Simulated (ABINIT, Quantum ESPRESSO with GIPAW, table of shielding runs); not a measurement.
# NMR shieldings of MgO (Periclase) in space group Fm-3m by two methods, part 2 of 2

How well do two plane-wave methods agree on the shieldings of MgO (Periclase) in space group Fm-3m?

ABINIT 10.8.3 and Quantum ESPRESSO with GIPAW.

So far: Starting point; GIPAW: ground state; GIPAW: response.

The database entry behind the starting cell differs from later determinations by our own check (about 0.1 % long), so it need not match the best structure at ambient conditions.

**4. Converse method: dipole on Mg1; PBE, zora 0, 22 Ha, 3×3×3 (4 shifts)**

Level of this step: DFT, PBE, plane-wave PAW (JTH 2.0), scalar-relativistic datasets, non-relativistic dipole terms (zora 0), shielding from the orbital moment that a nuclear dipole induces (ABINIT).

A nuclear dipole of one atomic unit is put on one atom. The ground state with the dipole is followed by the k-derivatives of the wave functions, and the induced orbital moment, with its sign turned, is the shielding tensor applied to the dipole's direction; the site's symmetry gives the rest. The dipole breaks time reversal, so the whole zone is sampled. JTH 2.0 datasets hold the cores' Lamb term.

run.abi reads:

```
ndtset 2
acell 3*1.0 Angstrom
rprim
  0.00000000 2.10850000 2.10850000
  2.10850000 0.00000000 2.10850000
  2.10850000 2.10850000 0.00000000
natom 2
ntypat 2
znucl 12 8
typat 1 2
xred
  0.00000000 0.00000000 0.00000000
  0.50000000 0.50000000 0.50000000
pseudos "Mg_PBE_JTH.xml, O_PBE_JTH.xml"
ecut 22
pawecutdg 44
pawovlp -1
kptopt 3
ngkpt 3 3 3
nshiftk 4
shiftk 0.5 0.5 0.5  0.5 0 0  0 0.5 0  0 0 0.5
nband 8
occopt 1
nsym 1
symmorphi 0
istwfk *1
chkprim 0
chksymbreak 0
chksymtnons 0
optforces 0
optstress 0
pawcpxocc 2
usexcnhat 0
paral_atom 0
paral_kgb 0
prtden 0
prteig 0
prtebands 0
prtgsr 0
natnd 1
iatnd 1
atndlist 1 0 0
tolvrs1 1d-14
nstep1 50
rfddk2 1
rfdir2 1 1 1
iscf2 -3
getwfk2 -1
orbmag2 2
tolwfr2 1d-18
nstep2 30
prtwf2 0
```

Run with:

```console
$ abinit run.abi > log
```

Numbers of over 12 decimals in the logs are rounded to 6 here.

The log of the run:

```text
DATASET    1 : space group P1 (#  1); Bravais aP (primitive triclinic)
[...]
Values of the parameters that define the memory need for DATASET  1.
     intxc =       0    ionmov =       0      iscf =      17    lmnmax =       8
     lnmax =       4     mgfft =      24  mpssoang =       2    mqgrid =    3001
     natom =       2  nloc_mem =       2    nspden =       1   nspinor =       1
    nsppol =       1      nsym =       1    n1xccc =       1    ntypat =       2
    occopt =       1   xclevel =       2
       mpw =         632          nfft =       13824          nkpt =         108
 PAW method is used; the additional fine FFT grid is defined by:
   mgfftf=        36    nfftf =     46656
[...]
DATASET    2 : space group P1 (#  1); Bravais aP (primitive triclinic)
[...]
Values of the parameters that define the memory need for DATASET  2 (RF).
     intxc =       0      iscf =      -3    lmnmax =       8     lnmax =       4
     mgfft =      24  mpssoang =       2    mqgrid =    3001     natom =       2
  nloc_mem =       2    nspden =       1   nspinor =       1    nsppol =       1
      nsym =       1    n1xccc =       1    ntypat =       2    occopt =       1
   xclevel =       2
      nfft =       13824          nkpt =         108
[...]
acell      1.8897261259E+00  1.8897261259E+00  1.8897261259E+00 Bohr
              amu      2.43050000E+01  1.59994000E+01
         atndlist      1.0000000000E+00  0.0000000000E+00  0.0000000000E+00
[...]
ecut      2.20000000E+01 Hartree
           getwfk1          0
           getwfk2         -1
            iatnd        1    0
             iscf1         17
             iscf2         -3
     [istwfk list left out]
              ixc     -101130
           jdtset        1    2
     [kpt list left out]
           kptopt           3
         kptrlatt        3   -3    3     -3    3    3     -3   -3    3
[...]
natnd           1
            natom           2
            nband           8
           ndtset           2
            ngfft          24      24      24
          ngfftdg          36      36      36
             nkpt         108
            nstep1         50
            nstep2         30
             nsym           1
           ntypat           2
        nucdipmom      1.0000000000E+00  0.0000000000E+00  0.0000000000E+00
[...]
occ      2.000000  2.000000  2.000000  2.000000  2.000000  2.000000
[...]
optforces           0
        optstress           0
           orbmag1          0
           orbmag2          2
        pawcpxocc           2
        pawecutdg      4.40000000E+01 Hartree
          pawovlp     -1.0000000000E+00
[...]
rfddk1          0
            rfddk2          1
            rprim      0.0000000000E+00  2.1085000000E+00  2.1085000000E+00
[...]
shiftk      5.00000000E-01  5.00000000E-01  5.00000000E-01
          spgroup           1
        symmorphi           0
           tolvrs1     1.00000000E-14
           tolvrs2     0.00000000E+00
           tolwfr1     0.00000000E+00
           tolwfr2     1.00000000E-18
            typat      1  2
        usexcnhat           0
           useylm           1
     [wtk list left out]
[...]
xred      0.0000000000E+00  0.0000000000E+00  0.0000000000E+00
[...]
znucl       12.00000    8.00000
[...]
dimensions: {natom: 2, nkpt: 108, mband: 8, nsppol: 1, nspinor: 1, nspden: 1, mpw: 632, }
cutoff_energies: {ecut:  22.0, pawecutdg:  44.0, }
electrons: {nelect:   1.60000000E+01, charge:   0.00000000E+00, occopt:   1.00000000E+00, tsmear:   1.00000000E-02, }
[...]
Unit cell volume ucvol=  1.2651657E+02 bohr^3
[...]
Coarse grid specifications (used for wave-functions):
[...]
Fine grid specifications (used for densities):
[...]
2.59069307E+02                                ecore*ucvol(ha*bohr**3)
[...]
solver: {iscf: 17, nstep: 50, nline: 4, wfoptalg: 10, }
tolerances: {tolvrs: 1.00E-14, }
[...]
ETOT  1  -77.270890264546    -7.727E+01 1.058E+01 1.511E+00
 ETOT  2  -79.921283401398    -2.650E+00 6.283E-03 4.208E+01
 ETOT  3  -79.891280265424     3.000E-02 6.681E-05 2.501E+01
 ETOT  4  -79.881731969097     9.548E-03 1.133E-05 2.011E+01
 ETOT  5  -79.843867773312     3.786E-02 1.098E-03 2.504E-01
 ETOT  6  -79.844110315609    -2.425E-04 2.655E-05 1.263E-01
 ETOT  7  -79.843969355699     1.410E-04 6.247E-06 4.197E-03
 ETOT  8  -79.843966058374     3.297E-06 4.041E-07 8.003E-04
 ETOT  9  -79.843965108436     9.499E-07 3.124E-08 5.107E-05
 ETOT 10  -79.843965044138     6.430E-08 2.703E-09 4.931E-06
 ETOT 11  -79.843965037106     7.031E-09 9.405E-11 2.559E-07
 ETOT 12  -79.843965036825     2.815E-10 1.997E-11 3.431E-08
 ETOT 13  -79.843965036786     3.924E-11 9.184E-13 6.220E-10
 ETOT 14  -79.843965036787    -1.350E-12 6.137E-14 4.618E-10
 ETOT 15  -79.843965036787     4.832E-13 1.486E-14 3.613E-12
 ETOT 16  -79.843965036787     4.263E-14 9.119E-16 1.150E-12
[...]
f-sum rule ratio=    5.6902700780E-01
 Expectation of eigenvalue derivatives (hartree) for nkpt= 108  k points:
  (in case of degenerate eigenvalues, averaged derivative)
 [levels by k-point left out]

 Nine components of 2nd-order total energy (hartree) are
 1,2,3: 0th-order hamiltonian combined with 1st-order wavefunctions
     kin0=   2.98801761E+01 eigvalue=   1.04810732E+00  local=  -1.28731731E+01  nclr dpl0=   1.24455876E-08
 4,5,6: 1st-order hamiltonian combined with 1st and 0th-order wfs
     kin1=  -3.39593143E+01  Hartree=   0.00000000E+00     xc=   0.00000000E+00  nclr dpl1=   3.76856945E-10
 7,8,9: eventually, occupation + non-local contributions
    edocc=   0.00000000E+00     enl0=   6.62471700E-01   enl1=  -8.25434225E+00
 10: eventually, PAW "on-site" Hxc contribution: epaw1=   0.00000000E+00
 1-10 gives the relaxation energy (to be shifted if some occ is /=2.0)
   erelax=  -2.34960745E+01
 11 Contribution from 1st-order change of wavefunctions overlap
 eovl1 =  -2.38924617E+00
  No Ewald or frozen-wf contrib.: the relaxation energy is the total one
 2DEtotal=   -0.2349607447E+02 Ha. Also 2DEtotal=   -0.639360757596E+03 eV
    (  non-var. 2DEtotal :   -2.3496074465E+01 Ha)
[...]
symkpt : not enough symmetry to change the number of k points.

 Initialisation of the first-order wave-functions :
  ireadwf=   0
[...]
solver: {iscf: -3, nstep: 30, nline: 4, wfoptalg: 10, }
tolerances: {tolwfr: 1.00E-18, }
[...]
ETOT  6  -23.496074466756     -9.948E-14 1.635E-15 0.000E+00
 ETOT  7  -23.496074466756      7.816E-14 1.206E-17 0.000E+00
 ETOT  8  -23.496074466756     -3.553E-15 9.956E-19 0.000E+00

 At SCF step    8   max residual=  9.96E-19 < tolwfr=  1.00E-18 =>converged.
[...]
----iterations are completed or convergence reached----
[...]
f-sum rule ratio=    5.6902700778E-01
 Expectation of eigenvalue derivatives (hartree) for nkpt= 108  k points:
  (in case of degenerate eigenvalues, averaged derivative)
 [levels by k-point left out]

 Nine components of 2nd-order total energy (hartree) are
 1,2,3: 0th-order hamiltonian combined with 1st-order wavefunctions
     kin0=   2.98801761E+01 eigvalue=   1.04810732E+00  local=  -1.28731731E+01  nclr dpl0=   1.24455871E-08
 4,5,6: 1st-order hamiltonian combined with 1st and 0th-order wfs
     kin1=  -3.39593143E+01  Hartree=   0.00000000E+00     xc=   0.00000000E+00  nclr dpl1=   3.76857239E-10
 7,8,9: eventually, occupation + non-local contributions
    edocc=   0.00000000E+00     enl0=   6.62471700E-01   enl1=  -8.25434225E+00
 10: eventually, PAW "on-site" Hxc contribution: epaw1=   0.00000000E+00
 1-10 gives the relaxation energy (to be shifted if some occ is /=2.0)
   erelax=  -2.34960745E+01
 11 Contribution from 1st-order change of wavefunctions overlap
 eovl1 =  -2.38924617E+00
  No Ewald or frozen-wf contrib.: the relaxation energy is the total one
 2DEtotal=   -0.2349607447E+02 Ha. Also 2DEtotal=   -0.639360757579E+03 eV
    (  non-var. 2DEtotal :   -2.3496074465E+01 Ha)
[...]
symkpt : not enough symmetry to change the number of k points.

 Initialisation of the first-order wave-functions :
  ireadwf=   0
[...]
solver: {iscf: -3, nstep: 30, nline: 4, wfoptalg: 10, }
tolerances: {tolwfr: 1.00E-18, }
[...]
ETOT  2  -23.496064743397     -1.061E-02 3.509E-05 0.000E+00
 ETOT  3  -23.496074450848     -9.707E-06 8.087E-08 0.000E+00
 ETOT  4  -23.496074466236     -1.539E-08 1.302E-10 0.000E+00
 ETOT  5  -23.496074466264     -2.801E-11 3.915E-13 0.000E+00
 ETOT  6  -23.496074466264      7.105E-15 1.635E-15 0.000E+00
 ETOT  7  -23.496074466264     -3.553E-15 1.206E-17 0.000E+00
 ETOT  8  -23.496074466264     -1.421E-14 9.956E-19 0.000E+00

 At SCF step    8   max residual=  9.96E-19 < tolwfr=  1.00E-18 =>converged.
[...]
----iterations are completed or convergence reached----
[...]
f-sum rule ratio=    5.6902700776E-01
 Expectation of eigenvalue derivatives (hartree) for nkpt= 108  k points:
  (in case of degenerate eigenvalues, averaged derivative)
 [levels by k-point left out]

 Nine components of 2nd-order total energy (hartree) are
 1,2,3: 0th-order hamiltonian combined with 1st-order wavefunctions
     kin0=   2.98801761E+01 eigvalue=   1.04810732E+00  local=  -1.28731731E+01  nclr dpl0=   1.24455871E-08
 4,5,6: 1st-order hamiltonian combined with 1st and 0th-order wfs
     kin1=  -3.39593143E+01  Hartree=   0.00000000E+00     xc=   0.00000000E+00  nclr dpl1=   3.76857299E-10
 7,8,9: eventually, occupation + non-local contributions
    edocc=   0.00000000E+00     enl0=   6.62471699E-01   enl1=  -8.25434225E+00
 10: eventually, PAW "on-site" Hxc contribution: epaw1=   0.00000000E+00
 1-10 gives the relaxation energy (to be shifted if some occ is /=2.0)
   erelax=  -2.34960745E+01
 11 Contribution from 1st-order change of wavefunctions overlap
 eovl1 =  -2.38924617E+00
  No Ewald or frozen-wf contrib.: the relaxation energy is the total one
 2DEtotal=   -0.2349607447E+02 Ha. Also 2DEtotal=   -0.639360757566E+03 eV
    (  non-var. 2DEtotal :   -2.3496074464E+01 Ha)
[...]
Orbital magnetic moment computed with DFPT derivative wavefunctions

 Orbital magnetic moment, Cartesian directions :
 -5.25081113E-04  1.25913202E-09 -1.35106944E-09

 Chern vector, Cartesian directions :
 -7.79427616E-08 -1.90131981E-12  3.09501926E-12

 Orbital magnetic moment, term-by-term breakdown :
     rho(1) CC :  -1.13506321E-04  1.01251504E-10 -1.57179713E-10
    rho(1) VV1 :  -4.55874798E-04  1.94540345E-10 -4.19295305E-10
    rho(1) VV2 :  -8.51334007E-04  1.11952907E-09 -9.54801127E-10
     rho(0) NL :   1.18101466E-03  8.34189092E-11 -1.95311677E-10
   <L_R> terms :   3.77694941E-04 -2.39568444E-10  3.75497471E-10
 <A0.An> terms :  -2.50258093E-04 -3.93643119E-14  2.09118099E-14
    Lamb terms :  -4.12817495E-04  0.00000000E+00  0.00000000E+00
 Chern vector, term-by-term breakdown :
  Ch CC :  -6.67531157E-07 -8.16185473E-13  7.77954188E-13
 Ch vv1 :   5.89588395E-07 -1.08513351E-12  2.31706426E-12
 Ch vv2 :  -1.05328547E-18 -8.27014599E-19  8.14904393E-19
[...]
---- first-order wavefunction calculations are completed ----

 respfn : d/dk was computed, but no 2DTE, so no DDB output.

== END DATASET(S) ==

[key lines of the parts left out:]
Total energy DC (eV): -7.50260276917072E+03
```

Along the dipole the shielding is 525.1 ppm. The Chern vector, which should vanish, has length 7.8e-08.

**5. Converse method: dipole on Mg1; PBE, zora 0, 13 Ha, 3×3×3 (4 shifts)**

Against the first converse run the cutoff is lowered, to see what a cheap basis costs in accuracy.

run.abi, as its differences from that of step 4:

```diff
@@ -14,4 +14,4 @@
 pseudos "Mg_PBE_JTH.xml, O_PBE_JTH.xml"
-ecut 22
-pawecutdg 44
+ecut 13
+pawecutdg 26
 pawovlp -1
```

Run with:

```console
$ abinit run.abi > log
```

The log of the run:

```text
[... set-up and SCF cycles left out ...]

 Orbital magnetic moment computed with DFPT derivative wavefunctions

 Orbital magnetic moment, Cartesian directions :
 -4.47378160E-04 -4.93311297E-09 -3.37275020E-09

 Chern vector, Cartesian directions :
 -5.65723298E-07 -1.61568440E-12  1.10165980E-12

 Orbital magnetic moment, term-by-term breakdown :
     rho(1) CC :  -1.08074753E-04 -2.69288740E-10 -1.34809916E-10
    rho(1) VV1 :  -3.74902524E-04  2.74647386E-10 -3.36582149E-10
    rho(1) VV2 :  -8.48771399E-04  1.27604149E-09  2.58235987E-10
     rho(0) NL :   1.17203008E-03  2.70698846E-10  1.78405712E-10
   <L_R> terms :   3.75388080E-04 -6.48518788E-09 -3.33795411E-09
 <A0.An> terms :  -2.50230146E-04 -2.40662255E-14 -4.57253853E-14
    Lamb terms :  -4.12817495E-04  0.00000000E+00  0.00000000E+00
 Chern vector, term-by-term breakdown :
  Ch CC :  -6.73021783E-07  8.15062999E-13  1.36072978E-13
 Ch vv1 :   1.07298485E-07 -2.43074732E-12  9.65586764E-13
 Ch vv2 :  -3.53636255E-19 -7.97865837E-20  5.53061804E-20
[...]
---- first-order wavefunction calculations are completed ----

 respfn : d/dk was computed, but no 2DTE, so no DDB output.

== END DATASET(S) ==
```

Along the dipole the shielding is 447.4 ppm. The Chern vector, which should vanish, has length 5.7e-07. In mesh series on salts like this, lengths over 2.5e-7 went with errors from several ppm on light ions to many hundreds on heavy ones, so the run counts as not converged.

**6. All levels side by side**

The runs with the dipole on the other atom differ from those above in iatnd alone.

| level | dipole on | shielding along it (ppm) | Chern vector |
| --- | --- | --- | --- |
| PBE, zora 0, 22 Ha, 3×3×3 (4 shifts) | Mg1 | 525.1 | 7.8e-08 |
| PBE, zora 0, 22 Ha, 3×3×3 (4 shifts) | O2 | 196.2 | 7.8e-07 |
| PBE, zora 0, 13 Ha, 3×3×3 (4 shifts) | Mg1 | 447.4 | 5.7e-07 |
| PBE, zora 0, 13 Ha, 3×3×3 (4 shifts) | O2 | 205.1 | 1.0e-06 |

Isotropic shieldings in ppm, all without the macroscopic shape term. Core time is summed over the runs of a row, on shared hosts.

| method | functional | relativity | cutoff | mesh | core time | σ Mg1 | σ O2 |
| --- | --- | --- | --- | --- | --- | --- | --- |
| GIPAW | PBE | scalar | 65 Ry | 7×7×7 | 2.3 min | 529.9 | 187.0 |
| converse (too coarse for a site) | PBE | zora 0 | 22 Ha | 3×3×3, 4 shifts | – | 525.1 | 196.2 |
| converse (too coarse for a site) | PBE | zora 0 | 13 Ha | 3×3×3, 4 shifts | – | 447.4 | 205.1 |

**7. Summary of results**

| Property | Result |
| --- | --- |
| σ_iso of 25Mg (Mg1), GIPAW | 529.9 ppm |
| σ_iso of 25Mg (Mg1), converse, zora 0, not converged | 525.1 ppm |
| σ_iso of 17O (O2), GIPAW | 187.0 ppm |
| σ_iso of 17O (O2), converse, zora 0, not converged | 196.2 ppm |

What this shows: On the one mesh run at this cutoff the Chern vector is over 2.5e-7 for the dipole on O2, so the converse value there is not converged with mesh or cutoff. The converse values lie -4.8 ppm (Mg1) and +9.3 ppm (O2) from GIPAW's. GIPAW's own mesh and cutoff were not varied. This build of gipaw.x prints that it isn't audited and that its numbers are no references by themselves. Atoms are fixed at the given structure, with no thermal motion. The shape term of a sphere, left out, would add about 12 ppm to every shielding, by GIPAW's valence susceptibility.

[Banner, clock, file and dataset-listing lines were taken out of the logs.]

[Logs are printed without paths, hosts, clocks, repeated set-up lines and the standing remarks that a program may print on its own settings, such as how far it seeks lower states.]

[Hosts, paths, dates, database ids (printed as entryN), source tags and the programs' standing remarks are cut or masked in the printed files.]

[This study's Quantum ESPRESSO runs used a patched development version (8.0dev).]
